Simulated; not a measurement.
**Charge state 0 of F_O in SiO2 (P3_221)**

Wanted: the geometry of F_O at charge 0 in SiO2 (P3_221), and the states that it brings. We take a cell of 72 host atoms with 1 O taken out and 1 F put in.

Calculated with an electronic-structure code; plane-wave PAW DFT, PBE; relaxation and single points of a defect supercell.

### Step 1. Set-up

The cell holds 72 atoms: 24 Si, 47 O and 1 F. Cell: a = 10.042 Å, b = 10.042 Å, c = 11.019 Å, α = 90.0°, β = 90.0°, γ = 120.0°. It derives from SiO2 (space group P3_221). Nearest the centre at fractional (0.293, 0.421, 0.436): F5 at 0.00 Å, Si11 at 1.63 Å, Si21 at 1.63 Å, O17 at 2.63 Å, O27 at 2.65 Å, O25 at 2.65 Å, O7 at 2.65 Å, O4 at 2.68 Å.

Structure file:

```xyz
72
Lattice="10.0416 0.0000 0.0000 -5.0208 8.6963 0.0000 0.0000 0.0000 11.0185" Properties=species:S:1:pos:R:3 pbc="T T T"
Si   -1.1961    2.0718    1.8364
Si    1.3143    2.2764    0.0000
Si    2.3923    0.0000    3.6728
O    -1.0719    3.2356    2.9687
F     0.8277    3.6586    4.8051
O     0.2442    1.8021    1.1323
O     1.4385    1.1125    4.3770
O     2.7546    2.5461    0.7042
O     3.3381    0.6895    2.5406
Si   -1.1961    2.0718    7.3457
Si    1.3143    2.2764    5.5093
Si    2.3923    0.0000    9.1821
O    -1.0719    3.2356    8.4779
O     0.8277    3.6586   10.3144
O     0.2442    1.8021    6.6415
O     1.4385    1.1125    9.8863
O     2.7546    2.5461    6.2134
O     3.3381    0.6895    8.0499
Si   -3.7066    6.4199    1.8364
Si   -1.1961    6.6245    0.0000
Si   -0.1181    4.3482    3.6728
O    -3.5823    7.5838    2.9687
O    -1.6827    8.0068    4.8051
O    -2.2662    6.1502    1.1323
O    -1.0719    5.4607    4.3770
O     0.2442    6.8943    0.7042
O     0.8277    5.0377    2.5406
Si   -3.7066    6.4199    7.3457
Si   -1.1961    6.6245    5.5093
Si   -0.1181    4.3482    9.1821
O    -3.5823    7.5838    8.4779
O    -1.6827    8.0068   10.3144
O    -2.2662    6.1502    6.6415
O    -1.0719    5.4607    9.8863
O     0.2442    6.8943    6.2134
O     0.8277    5.0377    8.0499
Si    3.8247    2.0718    1.8364
Si    6.3351    2.2764    0.0000
Si    7.4131    0.0000    3.6728
O     3.9489    3.2356    2.9687
O     5.8485    3.6586    4.8051
O     5.2650    1.8021    1.1323
O     6.4593    1.1125    4.3770
O     7.7754    2.5461    0.7042
O     8.3589    0.6895    2.5406
Si    3.8247    2.0718    7.3457
Si    6.3351    2.2764    5.5093
Si    7.4131    0.0000    9.1821
O     3.9489    3.2356    8.4779
O     5.8485    3.6586   10.3144
O     5.2650    1.8021    6.6415
O     6.4593    1.1125    9.8863
O     7.7754    2.5461    6.2134
O     8.3589    0.6895    8.0499
Si    1.3143    6.4199    1.8364
Si    3.8247    6.6245    0.0000
Si    4.9027    4.3482    3.6728
O     1.4385    7.5838    2.9687
O     3.3381    8.0068    4.8051
O     2.7546    6.1502    1.1323
O     3.9489    5.4607    4.3770
O     5.2650    6.8943    0.7042
O     5.8485    5.0377    2.5406
Si    1.3143    6.4199    7.3457
Si    3.8247    6.6245    5.5093
Si    4.9027    4.3482    9.1821
O     1.4385    7.5838    8.4779
O     3.3381    8.0068   10.3144
O     2.7546    6.1502    6.6415
O     3.9489    5.4607    9.8863
O     5.2650    6.8943    6.2134
O     5.8485    5.0377    8.0499
```

The host's dielectric constants go in as inputs: (2.49, 2.49, 2.52) for the electrons alone, (4.63, 4.63, 4.85) with the ions, from a response run on this crystal (DFPT, PBEsol) at that run's own cell.

The cell's shortest repeat is 10.0 Å.

The run is spin-polarised, with the moment locked to 1 μB.

### Step 2. Geometry, PBE

Each atom starts 0.05 Å or so off its site in a random direction. Forces are taken at the zone centre alone. The electron count is odd, so at least one spin is unpaired; this run locks the moment at 1 μB.

The input, q0_M1.relax/input.yaml:

```yaml
crystal:
  lattice:
    - [5.02081909, 0.0, 0.0]
    - [-2.51040954, 4.34815688, 0.0]
    - [0.0, 0.0, 5.50927426]
  atoms:
    - { symbol: Si, position: [0.0, 0.476475, 0.333333] }
    - { symbol: Si, position: [0.523525, 0.523525, 0.0] }
    - { symbol: Si, position: [0.476475, 0.0, 0.666667] }
    - { symbol: O, position: [0.15858, 0.744137, 0.53885] }
    - { symbol: O, position: [0.585557, 0.84142, 0.872184] }
    - { symbol: O, position: [0.255863, 0.414443, 0.205517] }
    - { symbol: O, position: [0.414443, 0.255863, 0.794483] }
    - { symbol: O, position: [0.84142, 0.585557, 0.127816] }
    - { symbol: O, position: [0.744137, 0.15858, 0.46115] }
  supercell: [2, 2, 2]
  defects: [{ substitution: { at: 4, symbol: F } }]
basis:
  ecutwfc: 420
  xc_grid: 2
hamiltonian:
  xc: pbe
  pseudopotentials: { kind: paw, paw: { folder: soft_1 } }
kpoints:
  mp_grid: { grid: [1, 1, 1] }
magnetization:
  spin_polarized: true
  initial_magnetization: 1
  spin_locking: { lock_magnetization: hard }
scf:
  occupations: { method: fixed }
  max_iter: 60
output:
  forces: true
  charged_corrections:
    epsilon: [2.49, 2.49, 2.52]
    static_epsilon: [4.63, 4.63, 4.85]
    defect_position: [0.292779, 0.42071, 0.436091]
relax:
  f_tol: 0.02
  max_steps: 60
  random_displacement: { amplitude: 0.05, seed: 7275 }
checkpoint:
  write: "../q0_M1.relax.run"
  compress: false
  write_wavefunctions: true
  write_every: 100000
```

The run is started by

```bash
dft run input.yaml --threads 8 --pin off --max-ram 17899MiB --backend cpu --events-out ev --progress --plain --runs-dir out
```

Numbers of over 12 decimals in the logs are rounded to 6 here.

What it wrote:

```text
[... repeated set-up lines and file paths are left out, and long positions are rounded to six places ...]
Engine: dft, aarch64-unknown-linux-gnu
Pseudopotentials: kind: paw
Pseudopotential: Si, paw, valence charge 4, recommended cutoff 420 eV (normal), soft_1/Si.paw
Pseudopotential: O, paw, valence charge 6, recommended cutoff 420 eV (normal), soft_1/O.paw
Pseudopotential: F, paw, valence charge 7, recommended cutoff 420 eV (normal), soft_1/F.paw
Functional definition: PBE
  parameter kappa = 0.804
  parameter beta = 0.066725
  exchange = pbe_x(kappa = kappa, mu = beta*pi^2/3)
  correlation = pbe_c(beta = beta)
Crystal: 72 atoms, lattice volume = 962.197 Å³
Basis set: ecut = 420 eV, 18793 PW (Γ), exchange–correlation on 144×144×150 points (8 copies of the dense FFT grid, shifted against one another)
Bands: 265, of which v1, the nominal top of the filled ones, is band 193 counted from 1 (192 counted from 0)
Symmetry: 1 space group operations
k-points: 1
Non-local potential: Si, projectors of the file, l = 0: 2, l = 1: 2, l = 2: 1
Non-local potential: O, projectors of the file, l = 0: 2, l = 1: 2, l = 2: 1
Non-local potential: F, projectors of the file, l = 0: 2, l = 1: 2, l = 2: 1
PAW form: soft (Blöchl's): semilocal exchange-correlation on the pseudo side does not see the compensation charge
PAW one-centre angular grid: Si, 110 points (default); XC on 64 Gauss nodes
PAW one-centre angular grid: O, 110 points (default); XC on 64 Gauss nodes
PAW one-centre angular grid: F, 110 points (default); XC on 64 Gauss nodes
Initial density: superposition of atomic densities (chi_scale 0.1, normalization cell, long waves kept (reshape's long-wave potential 0.32 eV rms))
Starting moments: Σ|m| = 1 μB on 72 of 72 sites
Initial wavefunctions: pseudopotential atomic-orbital guess
Functional: x = pbe(κ = 0.804, μ = 0.219515), c = pbe(β = 0.066725)
SCF iter   1: F=—  HF=-42857.762372 eV  |F-HF|=—  |Δ(HF+E_count)|=         —  Δρ=6.67e-2 (↑6.59e-2 ↓6.67e-2)  dr2=1.63e2  dr2_m=4.22e-3  M=1.000 μB ∫|m|=1.002 μB  β_m=0.30  ethr=3.10e-3  ⟨swp⟩=6.0  Hψ=2306  notcnv=0  defer=138
preconditioner: auto → Resta (q_TF=auto, 2.342 Å⁻¹)  ε∞=3.1  [insulator: Δε(μ)=1.621 eV  Ē_g=14.177 eV  n_scr=212 (ndim 8)  ℏωp=20.4 eV  f_vac=0.015  ε∞_Penn≈3.1]
spin=Collinear: Resta preconditioning applied to the charge; magnetization (m = ρ↑ − ρ↓) channel mixes plain (no charge-response kernel on spin).
SCF iter   2: F=—  HF=-42820.064370 eV  |F-HF|=—  |Δ(HF+E_count)|=    3.77e1  Δρ=3.00e-2 (↑2.92e-2 ↓3.00e-2)  dr2=3.75e1  dr2_m=2.21e-3  M=1.000 μB ∫|m|=1.006 μB  β_m=0.42  ethr=3.10e-3  ⟨swp⟩=3.0  Hψ=953  notcnv=0  defer=135
SCF iter   3: F=—  HF=-42811.190349 eV  |F-HF|=—  |Δ(HF+E_count)|=    8.87e0  Δρ=1.28e-2 (↑1.26e-2 ↓1.28e-2)  dr2=3.72e0  dr2_m=6.20e-3  M=1.000 μB ∫|m|=1.020 μB  β_m=0.64  ethr=3.10e-3  ⟨swp⟩=4.0  Hψ=927  notcnv=0  defer=140
SCF iter   4: F=—  HF=-42811.029617 eV  |F-HF|=—  |Δ(HF+E_count)|=   1.61e-1  Δρ=4.15e-3 (↑4.15e-3 ↓3.64e-3)  dr2=3.77e-1  dr2_m=5.23e-3  M=1.000 μB ∫|m|=1.035 μB  β_m=0.61  ethr=9.66e-4  ⟨swp⟩=4.5  Hψ=1136  notcnv=0  defer=141
SCF iter   5: F=—  HF=-42811.008413 eV  |F-HF|=—  |Δ(HF+E_count)|=   2.12e-2  Δρ=9.53e-4 (↑9.53e-4 ↓8.66e-4)  dr2=3.37e-2  dr2_m=6.07e-4  M=1.000 μB ∫|m|=1.043 μB  β_m=0.73  ethr=9.78e-5  ⟨swp⟩=4.5  Hψ=1082  notcnv=0  defer=141
SCF iter   6: F=—  HF=-42811.040344 eV  |F-HF|=—  |Δ(HF+E_count)|=   3.19e-2  Δρ=3.70e-4 (↑3.70e-4 ↓3.22e-4)  dr2=3.22e-3  dr2_m=2.80e-5  M=1.000 μB ∫|m|=1.045 μB  β_m=0.86  ethr=8.74e-6  ⟨swp⟩=4.5  Hψ=792  notcnv=0  defer=141
SCF iter   7: F=—  HF=-42811.044016 eV  |F-HF|=—  |Δ(HF+E_count)|=   3.67e-3  Δρ=1.02e-4 (↑1.02e-4 ↓9.83e-5)  dr2=3.40e-4  dr2_m=6.29e-7  M=1.000 μB ∫|m|=1.044 μB  β_m=0.87  ethr=8.38e-7  ⟨swp⟩=3.0  Hψ=923  notcnv=0  defer=141
SCF iter   8: F=—  HF=-42811.044286 eV  |F-HF|=—  |Δ(HF+E_count)|=   2.70e-4  Δρ=7.15e-5 (↑7.15e-5 ↓7.09e-5)  dr2=1.38e-4  dr2_m=1.22e-7  M=1.000 μB ∫|m|=1.044 μB  β_m=0.73  ethr=8.82e-8  ⟨swp⟩=2.5  Hψ=786  notcnv=0  defer=141
SCF iter   9: F=—  HF=-42811.044286 eV  |F-HF|=—  |Δ(HF+E_count)|=   8.62e-8  Δρ=9.44e-6 (↑9.44e-6 ↓9.26e-6)  dr2=3.24e-6  dr2_m=3.90e-8  M=1.000 μB ∫|m|=1.044 μB  β_m=0.86  ethr=2.60e-9  ⟨swp⟩=3.5  Hψ=1954  notcnv=0
SCF iter  10: F=-42811.044294 eV  HF=-42811.044294 eV  |F-HF|=5.74e-8  |Δ(HF+E_count)|=   8.44e-6  Δρ=3.70e-6 (↑3.70e-6 ↓3.57e-6)  dr2=4.25e-7  dr2_m=8.07e-9  M=1.000 μB ∫|m|=1.044 μB  ethr=8.41e-10  ⟨swp⟩=4.0  Hψ=1203  notcnv=0
SCF 1 converged in 10 iterations: F = -42811.044294 eV  dr2 = 4.25e-7
  greatest PAW one-centre occupation: 0.948 electrons in one spin orbital (limit 2), on the F atom at site 4 (counted from 0), in its partial waves of l = 0
relax step   1: F+E_penalty+E_count = -42811.04429405 eV  Δ(F+E_penalty+E_count) = +0.000e0 eV  max|allowed force component| = 6.238e0 eV/Å  Δτ_max = 0.0000 Å  (10 SCF iters, dr2 threshold 1.00e-5 eV, accepted)
[... the SCF cycles and remarks between the steps are left out from here to the last step ...]
relax step   2: F+E_penalty+E_count = -42813.23363945 eV  Δ(F+E_penalty+E_count) = -2.189e0 eV  max|allowed force component| = 4.178e0 eV/Å  Δτ_max = 0.0616 Å  (5 SCF iters, dr2 threshold 1.00e-4 eV, accepted)
relax step   3: F+E_penalty+E_count = -42814.92381566 eV  Δ(F+E_penalty+E_count) = -1.690e0 eV  max|allowed force component| = 9.979e-1 eV/Å  Δτ_max = 0.2000 Å  (7 SCF iters, dr2 threshold 1.00e-4 eV, accepted)
relax step   4: F+E_penalty+E_count = -42815.07127220 eV  Δ(F+E_penalty+E_count) = -1.475e-1 eV  max|allowed force component| = 4.555e-1 eV/Å  Δτ_max = 0.2000 Å  (6 SCF iters, dr2 threshold 6.22e-5 eV, accepted)
relax step   5: F+E_penalty+E_count = -42815.15729746 eV  Δ(F+E_penalty+E_count) = -8.603e-2 eV  max|allowed force component| = 6.322e-1 eV/Å  Δτ_max = 0.1035 Å  (7 SCF iters, dr2 threshold 1.30e-5 eV, accepted)
relax step   6: F+E_penalty+E_count = -42815.26151286 eV  Δ(F+E_penalty+E_count) = -1.042e-1 eV  max|allowed force component| = 7.907e-1 eV/Å  Δτ_max = 0.0824 Å  (6 SCF iters, dr2 threshold 8.33e-5 eV, accepted)
relax step   7: F+E_penalty+E_count = -42815.44705702 eV  Δ(F+E_penalty+E_count) = -1.855e-1 eV  max|allowed force component| = 8.695e-1 eV/Å  Δτ_max = 0.1293 Å  (6 SCF iters, dr2 threshold 1.00e-4 eV, accepted)
relax step   8: F+E_penalty+E_count = -42815.61021847 eV  Δ(F+E_penalty+E_count) = -1.632e-1 eV  max|allowed force component| = 6.019e-1 eV/Å  Δτ_max = 0.1834 Å  (6 SCF iters, dr2 threshold 1.00e-4 eV, accepted)
relax step   9: F+E_penalty+E_count = -42815.70998726 eV  Δ(F+E_penalty+E_count) = -9.977e-2 eV  max|allowed force component| = 1.253e0 eV/Å  Δτ_max = 0.2000 Å  (6 SCF iters, dr2 threshold 1.00e-4 eV, accepted)
relax step  10: F+E_penalty+E_count = -42815.76782684 eV  Δ(F+E_penalty+E_count) = -5.784e-2 eV  max|allowed force component| = 8.115e-1 eV/Å  Δτ_max = 0.2000 Å  (6 SCF iters, dr2 threshold 1.00e-4 eV, accepted)
relax step  11: F+E_penalty+E_count = -42815.80977991 eV  Δ(F+E_penalty+E_count) = -4.195e-2 eV  max|allowed force component| = 1.696e-1 eV/Å  Δτ_max = 0.1154 Å  (5 SCF iters, dr2 threshold 1.00e-4 eV, accepted)
relax step  12: F+E_penalty+E_count = -42815.85656090 eV  Δ(F+E_penalty+E_count) = -4.678e-2 eV  max|allowed force component| = 1.876e-1 eV/Å  Δτ_max = 0.1964 Å  (8 SCF iters, dr2 threshold 1.80e-6 eV, accepted)
relax step  13: F+E_penalty+E_count = -42815.87271286 eV  Δ(F+E_penalty+E_count) = -1.615e-2 eV  max|allowed force component| = 6.157e-2 eV/Å  Δτ_max = 0.0727 Å  (8 SCF iters, dr2 threshold 2.20e-6 eV, accepted)
relax step  14: F+E_penalty+E_count = -42815.87386419 eV  Δ(F+E_penalty+E_count) = -1.151e-3 eV  max|allowed force component| = 5.941e-2 eV/Å  Δτ_max = 0.0361 Å  (8 SCF iters, dr2 threshold 4.08e-7 eV, accepted)
SCF iter   1: F=—  HF=-42815.875826 eV  |F-HF|=—  |Δ(HF+E_count)|=         —  Δρ=2.59e-4 (↑2.59e-4 ↓2.57e-4)  dr2=1.71e-3  dr2_m=1.96e-5  M=1.000 μB ∫|m|=1.036 μB  β_m=0.30  ethr=4.24e-6  ⟨swp⟩=5.0  Hψ=1053  notcnv=0  defer=141
SCF iter   2: F=—  HF=-42815.875539 eV  |F-HF|=—  |Δ(HF+E_count)|=   2.87e-4  Δρ=1.85e-4 (↑1.85e-4 ↓1.84e-4)  dr2=8.96e-4  dr2_m=1.09e-5  M=1.000 μB ∫|m|=1.036 μB  β_m=0.65  ethr=4.44e-7  ⟨swp⟩=2.0  Hψ=682  notcnv=0  defer=141
SCF iter   3: F=—  HF=-42815.875341 eV  |F-HF|=—  |Δ(HF+E_count)|=   1.98e-4  Δρ=7.24e-5 (↑7.15e-5 ↓7.24e-5)  dr2=1.35e-4  dr2_m=2.65e-7  M=1.000 μB ∫|m|=1.036 μB  β_m=0.54  ethr=2.33e-7  ⟨swp⟩=2.0  Hψ=744  notcnv=0  defer=132
SCF iter   4: F=—  HF=-42815.875309 eV  |F-HF|=—  |Δ(HF+E_count)|=   3.20e-5  Δρ=2.23e-5 (↑2.21e-5 ↓2.23e-5)  dr2=1.03e-5  dr2_m=9.72e-8  M=1.000 μB ∫|m|=1.036 μB  β_m=0.77  ethr=3.51e-8  ⟨swp⟩=2.0  Hψ=758  notcnv=0  defer=132
SCF iter   5: F=—  HF=-42815.874657 eV  |F-HF|=—  |Δ(HF+E_count)|=   6.52e-4  Δρ=7.48e-6 (↑7.48e-6 ↓7.38e-6)  dr2=1.74e-6  dr2_m=5.11e-9  M=1.000 μB ∫|m|=1.036 μB  β_m=0.77  ethr=2.68e-9  ⟨swp⟩=2.0  Hψ=779  notcnv=0  defer=132
SCF iter   6: F=—  HF=-42815.874657 eV  |F-HF|=—  |Δ(HF+E_count)|=   1.47e-7  Δρ=3.22e-6 (↑3.22e-6 ↓3.16e-6)  dr2=2.87e-7  dr2_m=4.53e-10  M=1.000 μB ∫|m|=1.036 μB  β_m=0.70  ethr=4.51e-10  ⟨swp⟩=2.0  Hψ=733  notcnv=0  defer=132
SCF iter   7: F=-42815.874657 eV  HF=-42815.874657 eV  |F-HF|=1.44e-8  |Δ(HF+E_count)|=   3.98e-8  Δρ=1.29e-6 (↑1.29e-6 ↓1.29e-6)  dr2=4.67e-8  dr2_m=2.17e-10  M=1.000 μB ∫|m|=1.036 μB  ethr=2.60e-11  ⟨swp⟩=4.5  Hψ=1582  notcnv=0
SCF 15 converged in 7 iterations: F = -42815.874657 eV  dr2 = 4.67e-8
relax step  15: F+E_penalty+E_count = -42815.87465687 eV  Δ(F+E_penalty+E_count) = -7.927e-4 eV  max|allowed force component| = 8.628e-3 eV/Å  Δτ_max = 0.0089 Å  (7 SCF iters, accepted)
NSCF: frozen V_eff on 1 k-points
the band table was solved once a step of the walk had ended and its energy, with any forces and stress, was formed, with the checks that follow a solve (2883 applications of the Hamiltonian). They found nothing against the state; [...]
SCF converged after 7 iterations
Stability checked in part: among states of this total moment the steps that led to this state did not find it unstable. No probe was made; neither looks for a lower state of another moment (fixed_total_moment; see scf.lower_state_search)
Magnetization: 1.0000 μB (193.0000 up, 192.0000 down)
Absolute magnetization: 1.0376 μB (∫|ρ↑−ρ↓|, with the PAW one-centre terms)
Spin contamination: 0.0019 ħ² per cell (⟨S²⟩ above its minimum at these occupations)
Per-site moments (μB) at R_I (Å): [(0.000639552, 0.668652), (4.673218123390944e-6, 0.671012), (0.000374862, 0.671115), [... 69 left out ...]
Free energy (F): -42815.874657 eV
Harris-Foulkes:  -42815.874657 eV  (|F-HF|=1.44e-8)
Internal energy: -42815.874657 eV  (E = F + TS)
E sigma→0 (E₀):  -42815.874657 eV
Fermi energy:    5.096137 (↑ 5.096137, ↓ 1.992253) eV
--- Per-component energies (eV) ---
  E_band       = -1850.148524
  E_kinetic    = 9332.505566
  E_local      = -24473.780134  (includes V_loc(G=0)·N_el)
  E_nonlocal   = 3067.939367
  E_hartree    = 9004.782985
  E_xc         = -4820.450718
  E_vxc        = -5570.756110  (∫ρ·V_xc dr)
  E_paw        = -20183.827099  (= ΣΔE_a)
  E_vpaw       = -2215.661579  (= ΣTr[D̂ρ^β])
  E_aug_tail   = 0.039873  (compensation charges beyond the density's cutoff)
  E_ewald      = -14743.084496
  E_smearing   = -0.000000  (= −TS)
  E_closure    = -0.000000  (closes the sum)
  Σ components = -42815.874657   (vs F -42815.874657, Δ=0.00e0)
--- Forces (eV/Å), atoms counted from 1 ---
  atom   1  Si     0.00034872    -0.00017567    -0.00351886
  atom   2  Si    -0.00190762    -0.00118260    -0.00213110
  [... 1 atom left out ...]
  atom   4  O     -0.00173735     0.00449249     0.00171764
  atom   5  F      0.00455507    -0.00862844     0.00103580
  [... 1 atom left out ...]
  atom   7  O      0.00185292    -0.00334384    -0.00172571
  [... 3 atoms left out ...]
  atom  11  Si     0.00416976     0.00775697     0.00666811
  [... 3 atoms left out ...]
  atom  15  O      0.00680949    -0.00132442    -0.00595024
  [... 1 atom left out ...]
  atom  17  O     -0.00600384     0.00502331     0.00406285
  [... 3 atoms left out ...]
  atom  21  Si    -0.00613495    -0.00418921     0.00015411
  [... 3 atoms left out ...]
  atom  25  O      0.00087265     0.00053710     0.00403992
  [... 1 atom left out ...]
  atom  27  O      0.00604334    -0.00255591     0.00315750
  [... 8 atoms left out ...]
  atom  36  O      0.00072154     0.00082212    -0.00120259
  [... 36 atoms left out ...]
  max |Σ_I F_I| component: 3.66e-5 eV/Å
--- Band table (eV) ---
  k-point 0 ↑: bands = ["-20.6533", "-17.2416", "-16.8402", "-16.8175", [... 257 left out ...] "13.4680", "13.5367", "13.5944", "13.6804"]
  k-point 0 ↓: bands = ["-20.5699", "-17.2382", "-16.8350", "-16.8162", [... 257 left out ...] "13.4889", "13.5507", "13.5998", "13.6917"]
--- Relaxed structure (15 steps of the walk, 15 accepted, 0 SCFs on fresh bases) ---
  F+E_penalty+E_count = -42815.87465687 eV   max|allowed force component| = 8.628e-3 eV/Å
  atoms:
    - { symbol: Si, position: [-0.006494, 0.238507, 0.157727] }
    - { symbol: Si, position: [0.264741, 0.269055, 0.001106] }
    [... 1 atom left out ...]
    - { symbol: O, position: [0.057829, 0.388713, 0.245507] }
    - { symbol: F, position: [0.358078, 0.429476, 0.483439] }
    [... 1 atom left out ...]
    - { symbol: O, position: [0.210916, 0.141400, 0.392933] }
    [... 3 atoms left out ...]
    - { symbol: Si, position: [0.275222, 0.249019, 0.513440] }
    [... 3 atoms left out ...]
    - { symbol: O, position: [0.138749, 0.206640, 0.610515] }
    [... 1 atom left out ...]
    - { symbol: O, position: [0.416167, 0.234766, 0.567027] }
    [... 3 atoms left out ...]
    - { symbol: Si, position: [0.214900, 0.501576, 0.322160] }
    [... 3 atoms left out ...]
    - { symbol: O, position: [0.194741, 0.638726, 0.386184] }
    [... 1 atom left out ...]
    - { symbol: O, position: [0.363236, 0.580349, 0.228936] }
    [... 8 atoms left out ...]
    - { symbol: O, position: [0.368710, 0.583992, 0.730498] }
    [... 36 atoms left out ...]
```

The job ended after 67 s (8 threads of Arm Neoverse V2, shared host; peak memory 1.7 GiB; 8.3 min of CPU time).

[end of part 1 of 2]

[Logs are printed without paths, hosts, clocks, repeated set-up lines and the standing remarks that a program may print on its own settings, such as how far it seeks lower states.]

[Hosts, paths, dates, database ids (printed as entryN), source tags and the programs' standing remarks are cut or masked in the printed files.]

[A defect's name tells the site on which it was built; relaxed atoms can leave that site.]

[For some hosts the program warned that the k-mesh of the response run may be too coarse for force constants and the static dielectric constant; such warnings are not shown here.]
